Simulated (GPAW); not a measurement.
# Zr L₃ ELNES/XANES of ZrO2 (P4_2/nmc) from DFT, part 3 of 4

How does the Zr L₃ edge of ZrO2 (P4_2/nmc) move when the bonds are compressed or stretched?

GPAW 26.7.0; X-ray absorption from dipole matrix elements to empty bands, plane-wave PAW PBE.

So far. Step 4 (Spectrum with FCH, Zr atom 1): The energy difference (zero at 2243 eV) isn't read as a photon energy: for so heavy an absorber the terms left out (core spin–orbit splitting, the hole's spin, the functional's error) amount to tens of eV or more. Step 6 (Spectrum with FCH, Zr atom 1): Against the first run the r.m.s. difference is 14 %. The highest intensity below 24 eV goes from 2.2 eV (4.62) to 2.6 eV (4.23).

## 7. Supercell without a hole, the energy reference

Level of this step: plane-wave PAW DFT, PBE, self-consistent field (GPAW).

The cell changes for the next run, so it gets a reference energy of its own.

The cell differs from the one that the last finished run ended in (a 4.982 → 5.034 Å, b 4.982 → 5.034 Å, c 6.175 → 6.240 Å).

scf.py

```python
import numpy as np
from ase import Atoms
from ase.parallel import parprint, paropen
from gpaw import GPAW, PW, FermiDirac, Mixer, MixerDif, setup_paths
from gpaw.test import gen
setup_paths.insert(0, '.')
gen('Zr', name='nch2p', xcname='PBE', corehole=(2, 1, 0), write_xml=True)
from gpaw.mpi import world
world.barrier()

atoms = Atoms('Zr4O8',
    cell=[[-3.55977327, 3.55977327, 0],
     [-3.55977327, -3.55977327, 0],
     [3.55977327, 0, 5.1247035]],
    scaled_positions=[[0.25, 0.75, 0.5],
     [0.75, 0.25, 0.5],
     [0, 0, 0],
     [0.5, 0.5, 0],
     [0.1485, 0.1485, 0.797],
     [0.6485, 0.6485, 0.797],
     [0.8985, 0.8985, 0.297],
     [0.3985, 0.3985, 0.297],
     [0.6015, 0.1015, 0.703],
     [0.1015, 0.6015, 0.703],
     [0.3515, 0.8515, 0.203],
     [0.8515, 0.3515, 0.203]],
    pbc=True)
atoms.calc = calc = GPAW(legacy_gpaw=True, mode=PW(500, force_complex_dtype=True), xc='PBE', setups={0: 'nch2p'},
    kpts={'size': (4, 4, 4), 'gamma': True}, occupations=FermiDirac(0.02),
    charge=0, mixer=Mixer(0.1, 5, 50), maxiter=150,
    convergence={'density': 0.0001, 'eigenstates': 1e-6}, txt='scf.txt')
energy = atoms.get_potential_energy() + calc.get_reference_energy()
ef = calc.get_fermi_level()
out = dict(energy=energy, fermi=ef, forces=atoms.get_forces().tolist())
parprint(f'all-electron energy {energy:.4f} eV, Fermi level {ef:.4f} eV')
ev = np.array([[calc.get_eigenvalues(k, s) for k in range(len(calc.get_ibz_k_points()))] for s in range(calc.get_number_of_spins())])
out['homo'], out['lumo'], out['counts'] = ev[ev < ef].max(), ev[ev > ef].min(), sorted(set((ev < ef).sum((0, 2)).tolist()))
out['filled'] = (ev[:, 0] < ef).sum(1).tolist()
import json
with paropen('out.json', 'w') as f:
    json.dump(out, f)
```

The run is started by

```console
$ OMP_NUM_THREADS=1 mpirun -n 4 gpaw python scf.py
```

Numbers of over 12 decimals in the logs are rounded to 6 here.

The log of the run:

```text
Input parameters:
  convergence: {density: 0.0001,
                eigenstates: 1e-06}
  kpts: {gamma: True,
         size: (4, 4, 4)}
  maxiter: 150
  mixer: {backend: pulay,
          beta: 0.1,
          method: separate,
          nmaxold: 5,
          weight: 50}
  mode: {ecut: 500.0,
         force_complex_dtype: True,
         name: pw}
  occupations: {fixmagmom: False,
                name: fermi-dirac,
[...]
warnings.warn(
<dir> UserWarning: Using symmetrized grid: (35,35,35).

  warnings.warn('Using symmetrized grid: ({},{},{}).\n'.format(*N_c))
<dir> UserWarning: Using symmetrized grid: (35,35,35).

  warnings.warn('Using symmetrized grid: ({},{},{}).\n'.format(*N_c))
<dir> UserWarning: Using symmetrized grid: (35,35,35).

  warnings.warn('Using symmetrized grid: ({},{},{}).\n'.format(*N_c))
all-electron energy -408009.8484 eV, Fermi level 8.6480 eV
[key lines of the parts left out:]
Converged after 16 iterations.
Dipole moment: (0.000000, -0.000001, 0.000000) |e|*Ang
Free energy:   -108.743997
Fermi level: 8.64800
```

The job ended after 41 s (4 MPI ranks of Arm Neoverse V2, shared host; peak memory 0.31 GiB).

Reference energy: -408009.848 eV with the cores included.

## 8. Spectrum with FCH, Zr atom 1

Shorter bonds are expected to push antibonding states and scattering resonances up, and longer ones down; the cell is scaled to test that.

Changed against the first core-hole run: volume scale from 1 to 0.97.

xas.py

```python
import numpy as np
from ase import Atoms
from ase.parallel import parprint, paropen
from gpaw import GPAW, PW, FermiDirac, Mixer, MixerDif, setup_paths
from gpaw.test import gen
setup_paths.insert(0, '.')
gen('Zr', name='fch2p', xcname='PBE', corehole=(2, 1, 1), write_xml=True)
from gpaw.mpi import world
world.barrier()

atoms = Atoms('Zr4O8',
    cell=[[-3.55977327, 3.55977327, 0],
     [-3.55977327, -3.55977327, 0],
     [3.55977327, 0, 5.1247035]],
    scaled_positions=[[0.25, 0.75, 0.5],
     [0.75, 0.25, 0.5],
     [0, 0, 0],
     [0.5, 0.5, 0],
     [0.1485, 0.1485, 0.797],
     [0.6485, 0.6485, 0.797],
     [0.8985, 0.8985, 0.297],
     [0.3985, 0.3985, 0.297],
     [0.6015, 0.1015, 0.703],
     [0.1015, 0.6015, 0.703],
     [0.3515, 0.8515, 0.203],
     [0.8515, 0.3515, 0.203]],
    pbc=True)
atoms.calc = calc = GPAW(legacy_gpaw=True, mode=PW(500, force_complex_dtype=True), xc='PBE', setups={0: 'fch2p'},
    kpts={'size': (4, 4, 4), 'gamma': True}, occupations=FermiDirac(0.02),
    charge=0, mixer=Mixer(0.1, 5, 50), maxiter=150,
    convergence={'density': 0.0001, 'eigenstates': 1e-6}, txt='scf.txt')
energy = atoms.get_potential_energy() + calc.get_reference_energy()
ef = calc.get_fermi_level()
out = dict(energy=energy, fermi=ef, forces=atoms.get_forces().tolist())
parprint(f'all-electron energy {energy:.4f} eV, Fermi level {ef:.4f} eV')
ev = np.array([[calc.get_eigenvalues(k, s) for k in range(len(calc.get_ibz_k_points()))] for s in range(calc.get_number_of_spins())])
out['homo'], out['lumo'], out['counts'] = ev[ev < ef].max(), ev[ev > ef].min(), sorted(set((ev < ef).sum((0, 2)).tolist()))
out['filled'] = (ev[:, 0] < ef).sum(1).tolist()

from ase.units import Ha
from gpaw.xas import dipole_matrix_elements
nb = int(calc.get_number_of_electrons() / 2) + 100
top, nb = nb, nb + 8 + nb // 12
nscf = calc.fixed_density(kpts={'size': (5, 5, 5), 'gamma': True}, nbands=nb,
    convergence={'bands': top, 'eigenstates': 5e-3}, maxiter=60, txt='nscf.txt')
cell = atoms.cell.array
ops = [cell.T @ U.T @ np.linalg.inv(cell.T) for U in nscf.wfs.kd.symmetry.op_scc]
filled = [48]  # bands filled in the ground state, by spin
E = np.arange(-6, 34, 0.1)
fwhm = np.interp(E, [4, 25], [1.57, 3.5])
Y, X, zero, highest = 0, 0, 1e9, 1e9
for spin in range(nscf.get_number_of_spins()):
    wfs = nscf.wfs
    mine = wfs.bd.get_slice()  # this rank's bands
    A = dipole_matrix_elements(wfs.setups[0])
    eps = np.zeros((wfs.kd.nibzkpts, nb))
    d = np.zeros((3, A.shape[1], wfs.kd.nibzkpts, nb), complex)
    for kpt in wfs.kpt_u:
        if kpt.s == spin and 0 in kpt.P_ani:
            eps[kpt.k, mine] = kpt.eps_n * Ha
            d[:, :, kpt.k, mine] = (kpt.weight * wfs.nspins / 2) ** 0.5 * np.inner(A, kpt.P_ani[0])
    world.sum(eps)
    world.sum(d)
    T = np.einsum('amkn,bmkn->abkn', d, d.conj()).real
    T = sum(np.einsum('ai,ijkn,bj->abkn', R, T, R) for R in ops) / len(ops)
    empty = np.ones_like(eps, bool) & (np.arange(nb) >= filled[spin])
    zero, highest = min(zero, eps[empty].min()), min(highest, eps[:, top - 1].min())
    lines = [(eps, T, empty)] if spin == 0 else lines + [(eps, T, empty)]
for eps, T, empty in lines:
    f = np.einsum('aakn->akn', T).reshape(3, -1)
    x = eps.ravel() - zero
    w = np.interp(x, E, fwhm) / 2.35482
    g = np.exp(-0.5 * ((E[:, None] - x) / w) ** 2) / (w * (2 * np.pi) ** 0.5)
    Y = Y + (f * empty.ravel()) @ g.T
    X = X + (f * ~empty.ravel()) @ g.T
out.update(E=E.round(2).tolist(), xas=Y.tolist(), xes=X.tolist(), zero=zero, valid=highest - zero, nk=len(eps), nb=nb)
for i in range(0, len(E), 10):
    parprint(f'{E[i]:7.2f}', *(f'{v:10.3e}' for v in Y[:, i]))
import json
with paropen('out.json', 'w') as f:
    json.dump(out, f)
```

The run is started by

```console
$ OMP_NUM_THREADS=1 mpirun -n 4 gpaw python xas.py
```

The log of the run:

```text
Input parameters:
  convergence: {density: 0.0001,
                eigenstates: 1e-06}
  kpts: {gamma: True,
         size: (4, 4, 4)}
  maxiter: 150
  mixer: {backend: pulay,
          beta: 0.1,
          method: separate,
          nmaxold: 5,
          weight: 50}
  mode: {ecut: 500.0,
         force_complex_dtype: True,
         name: pw}
  occupations: {fixmagmom: False,
                name: fermi-dirac,
[...]
warnings.warn('Using symmetrized grid: ({},{},{}).\n'.format(*N_c))
<dir> UserWarning: Using symmetrized grid: (35,35,35).

  warnings.warn('Using symmetrized grid: ({},{},{}).\n'.format(*N_c))
<dir> UserWarning: Using symmetrized grid: (35,35,35).

  warnings.warn('Using symmetrized grid: ({},{},{}).\n'.format(*N_c))
all-electron energy -405776.7723 eV, Fermi level 8.3229 eV
[...]
32.00  1.043e-05  1.043e-05  9.912e-06
  33.00  9.743e-06  9.743e-06  9.581e-06
[key lines of the parts left out:]
Converged after 18 iterations.
Dipole moment: (0.000000, -0.035331, 0.000000) |e|*Ang
Free energy:   -127.822903
Fermi level: 8.32286
```

It took 1.9 min on 4 MPI ranks; peak memory 0.43 GiB; 7.4 min of CPU time.

| E (eV) | first run | this run |
| --- | --- | --- |
| -2.0 | 0.01 | 0.01 |
| -1.0 | 0.67 | 0.64 |
| 0.0 | 3.79 | 3.70 |
| 1.0 | 3.67 | 3.48 |
| 2.0 | 4.48 | 4.14 |
| 3.0 | 3.73 | 3.93 |
| 4.0 | 1.31 | 1.63 |
| 5.0 | 0.52 | 0.52 |
| 6.0 | 0.44 | 0.48 |
| 7.0 | 0.23 | 0.27 |
| 8.0 | 0.13 | 0.16 |
| 9.0 | 0.15 | 0.15 |
| 10.0 | 0.17 | 0.17 |
| 11.0 | 0.18 | 0.17 |
| 12.0 | 0.19 | 0.19 |
| 13.0 | 0.20 | 0.20 |
| 14.0 | 0.22 | 0.22 |
| 15.0 | 0.28 | 0.27 |
| 16.0 | 0.39 | 0.37 |
| 17.0 | 0.51 | 0.49 |
| 18.0 | 0.55 | 0.55 |
| 19.0 | 0.50 | 0.52 |
| 20.0 | 0.44 | 0.45 |
| 21.0 | 0.40 | 0.41 |
| 22.0 | 0.39 | 0.39 |
| 23.0 | 0.39 | 0.39 |
| 24.0 | 0.38 | 0.38 |
| 25.0 | 0.36 | 0.36 |
| 26.0 | 0.35 | 0.35 |
| 27.0 | 0.36 | 0.35 |
| 28.0 | 0.40 | 0.37 |
| 29.0 | 0.47 | 0.43 |
| 30.0 | 0.52 | 0.49 |
| 31.0 | 0.53 | 0.52 |
| 32.0 | 0.51 | 0.51 |

The scaled spectrum changes by 7 % r.m.s. The highest intensity below 24 eV goes from 2.2 eV (4.62) to 2.4 eV (4.43).

The photon energy of the zero moves by -0.11 eV.

## 9. Supercell without a hole, the energy reference

The cell changes for the next run, so it gets a reference energy of its own.

The cell differs from the one that the last finished run ended in (a 5.034 → 5.136 Å, b 5.034 → 5.136 Å, c 6.240 → 6.366 Å).

scf.py, as its differences from that of step 7:

```diff
@@ -11,5 +11,5 @@
 atoms = Atoms('Zr4O8',
-    cell=[[-3.55977327, 3.55977327, 0],
-     [-3.55977327, -3.55977327, 0],
-     [3.55977327, 0, 5.1247035]],
+    cell=[[-3.63170727, 3.63170727, 0],
+     [-3.63170727, -3.63170727, 0],
+     [3.63170727, 0, 5.22826076]],
     scaled_positions=[[0.25, 0.75, 0.5],
```

The run is started by

```console
$ OMP_NUM_THREADS=1 mpirun -n 4 gpaw python scf.py
```

The log of the run:

```text
Input parameters:
  convergence: {density: 0.0001,
                eigenstates: 1e-06}
  kpts: {gamma: True,
         size: (4, 4, 4)}
  maxiter: 150
  mixer: {backend: pulay,
          beta: 0.1,
          method: separate,
          nmaxold: 5,
          weight: 50}
  mode: {ecut: 500.0,
         force_complex_dtype: True,
         name: pw}
  occupations: {fixmagmom: False,
                name: fermi-dirac,
[...]
warnings.warn(
<dir> UserWarning: Using symmetrized grid: (35,35,35).

  warnings.warn('Using symmetrized grid: ({},{},{}).\n'.format(*N_c))
<dir> UserWarning: Using symmetrized grid: (35,35,35).

  warnings.warn('Using symmetrized grid: ({},{},{}).\n'.format(*N_c))
<dir> UserWarning: Using symmetrized grid: (35,35,35).

  warnings.warn('Using symmetrized grid: ({},{},{}).\n'.format(*N_c))
all-electron energy -408010.0313 eV, Fermi level 7.8895 eV
[key lines of the parts left out:]
Converged after 19 iterations.
Dipole moment: (-0.000000, 0.000000, -0.000000) |e|*Ang
Free energy:   -108.926921
Fermi level: 7.88955
```

Elapsed: 45 s, on 4 MPI ranks; peak memory 0.31 GiB.

Reference energy: -408010.031 eV with the cores included.

## 10. Spectrum with FCH, Zr atom 1

Shorter bonds are expected to push antibonding states and scattering resonances up, and longer ones down; the cell is scaled to test that.

Changed against the first core-hole run: volume scale from 1 to 1.03.

xas.py, as its differences from that of step 8:

```diff
@@ -11,5 +11,5 @@
 atoms = Atoms('Zr4O8',
-    cell=[[-3.55977327, 3.55977327, 0],
-     [-3.55977327, -3.55977327, 0],
-     [3.55977327, 0, 5.1247035]],
+    cell=[[-3.63170727, 3.63170727, 0],
+     [-3.63170727, -3.63170727, 0],
+     [3.63170727, 0, 5.22826076]],
     scaled_positions=[[0.25, 0.75, 0.5],
@@ -41,3 +41,3 @@
 from gpaw.xas import dipole_matrix_elements
-nb = int(calc.get_number_of_electrons() / 2) + 100
+nb = int(calc.get_number_of_electrons() / 2) + 105
 top, nb = nb, nb + 8 + nb // 12
```

The run is started by

```console
$ OMP_NUM_THREADS=1 mpirun -n 4 gpaw python xas.py
```

The log of the run:

```text
Input parameters:
  convergence: {density: 0.0001,
                eigenstates: 1e-06}
  kpts: {gamma: True,
         size: (4, 4, 4)}
  maxiter: 150
  mixer: {backend: pulay,
          beta: 0.1,
          method: separate,
          nmaxold: 5,
          weight: 50}
  mode: {ecut: 500.0,
         force_complex_dtype: True,
         name: pw}
  occupations: {fixmagmom: False,
                name: fermi-dirac,
[...]
warnings.warn('Using symmetrized grid: ({},{},{}).\n'.format(*N_c))
<dir> UserWarning: Using symmetrized grid: (35,35,35).

  warnings.warn('Using symmetrized grid: ({},{},{}).\n'.format(*N_c))
<dir> UserWarning: Using symmetrized grid: (35,35,35).

  warnings.warn('Using symmetrized grid: ({},{},{}).\n'.format(*N_c))
all-electron energy -405775.8189 eV, Fermi level 7.6265 eV
[...]
32.00  1.005e-05  1.005e-05  9.847e-06
  33.00  9.741e-06  9.741e-06  9.811e-06
[key lines of the parts left out:]
Converged after 16 iterations.
Dipole moment: (-0.000000, -0.005278, -0.000000) |e|*Ang
Free energy:   -126.869462
Fermi level: 7.62645
```

It took 2 min on 4 MPI ranks; peak memory 0.44 GiB; 8.1 min of CPU time.

| E (eV) | first run | this run |
| --- | --- | --- |
| -2.0 | 0.01 | 0.01 |
| -1.0 | 0.67 | 0.70 |
| 0.0 | 3.79 | 3.88 |
| 1.0 | 3.67 | 3.90 |
| 2.0 | 4.48 | 4.77 |
| 3.0 | 3.73 | 3.46 |
| 4.0 | 1.31 | 1.07 |
| 5.0 | 0.52 | 0.53 |
| 6.0 | 0.44 | 0.40 |
| 7.0 | 0.23 | 0.18 |
| 8.0 | 0.13 | 0.12 |
| 9.0 | 0.15 | 0.15 |
| 10.0 | 0.17 | 0.18 |
| 11.0 | 0.18 | 0.19 |
| 12.0 | 0.19 | 0.20 |
| 13.0 | 0.20 | 0.19 |
| 14.0 | 0.22 | 0.23 |
| 15.0 | 0.28 | 0.30 |
| 16.0 | 0.39 | 0.42 |
| 17.0 | 0.51 | 0.53 |
| 18.0 | 0.55 | 0.55 |
| 19.0 | 0.50 | 0.48 |
| 20.0 | 0.44 | 0.43 |
| 21.0 | 0.40 | 0.40 |
| 22.0 | 0.39 | 0.39 |
| 23.0 | 0.39 | 0.39 |
| 24.0 | 0.38 | 0.38 |
| 25.0 | 0.36 | 0.36 |
| 26.0 | 0.35 | 0.36 |
| 27.0 | 0.36 | 0.38 |
| 28.0 | 0.40 | 0.44 |
| 29.0 | 0.47 | 0.50 |
| 30.0 | 0.52 | 0.54 |
| 31.0 | 0.53 | 0.53 |
| 32.0 | 0.51 | 0.50 |

The scaled spectrum changes by 7 % r.m.s. The highest intensity below 24 eV stays at 2.2 eV.

The photon energy of the zero moves by +0.10 eV.

## 11. Reference energy of the supercell

The cell changes for the next run, so it gets a reference energy of its own.

The cell differs from the one that the last finished run ended in (a 5.136 → 5.185 Å, b 5.136 → 5.185 Å, c 6.366 → 6.427 Å).

scf.py, as its differences from that of step 9:

```diff
@@ -11,5 +11,5 @@
 atoms = Atoms('Zr4O8',
-    cell=[[-3.63170727, 3.63170727, 0],
-     [-3.63170727, -3.63170727, 0],
-     [3.63170727, 0, 5.22826076]],
+    cell=[[-3.66662967, 3.66662967, 0],
+     [-3.66662967, -3.66662967, 0],
+     [3.66662967, 0, 5.27853558]],
     scaled_positions=[[0.25, 0.75, 0.5],
```

The run is started by

```console
$ OMP_NUM_THREADS=1 mpirun -n 4 gpaw python scf.py
```

The log of the run:

```text
Input parameters:
  convergence: {density: 0.0001,
                eigenstates: 1e-06}
  kpts: {gamma: True,
         size: (4, 4, 4)}
  maxiter: 150
  mixer: {backend: pulay,
          beta: 0.1,
          method: separate,
          nmaxold: 5,
          weight: 50}
  mode: {ecut: 500.0,
         force_complex_dtype: True,
         name: pw}
  occupations: {fixmagmom: False,
                name: fermi-dirac,
[...]
warnings.warn(
<dir> UserWarning: Using symmetrized grid: (35,35,35).

  warnings.warn('Using symmetrized grid: ({},{},{}).\n'.format(*N_c))
<dir> UserWarning: Using symmetrized grid: (35,35,35).

  warnings.warn('Using symmetrized grid: ({},{},{}).\n'.format(*N_c))
<dir> UserWarning: Using symmetrized grid: (35,35,35).

  warnings.warn('Using symmetrized grid: ({},{},{}).\n'.format(*N_c))
all-electron energy -408009.8508 eV, Fermi level 7.5474 eV
[key lines of the parts left out:]
Converged after 21 iterations.
Dipole moment: (0.000000, -0.000002, 0.000000) |e|*Ang
Free energy:   -108.746364
Fermi level: 7.54743
```

Run time: 52 s. Hardware: 4 MPI ranks; peak memory 0.31 GiB; 3.5 min of CPU time.

Reference energy: -408009.851 eV with the cores included.

[end of part 3 of 4]

[Banner, clock and machine lines of the logs are left out without a mark of their own.]

[Logs are printed without paths, hosts, clocks, repeated set-up lines and the standing remarks that a program may print on its own settings, such as how far it seeks lower states.]

[Hosts, paths, dates, database ids (printed as entryN), source tags and the programs' standing remarks are cut or masked in the printed files.]

[Lists of maxima count a maximum above −3 eV only where it reaches 4 % of the highest in the window and stands out from its surroundings by 2 % of it (1.5 % where it reaches 55 %); shoulders and weaker maxima are passed over, and of the rest the first, up to two pre-edge ones and the few strongest are named.]
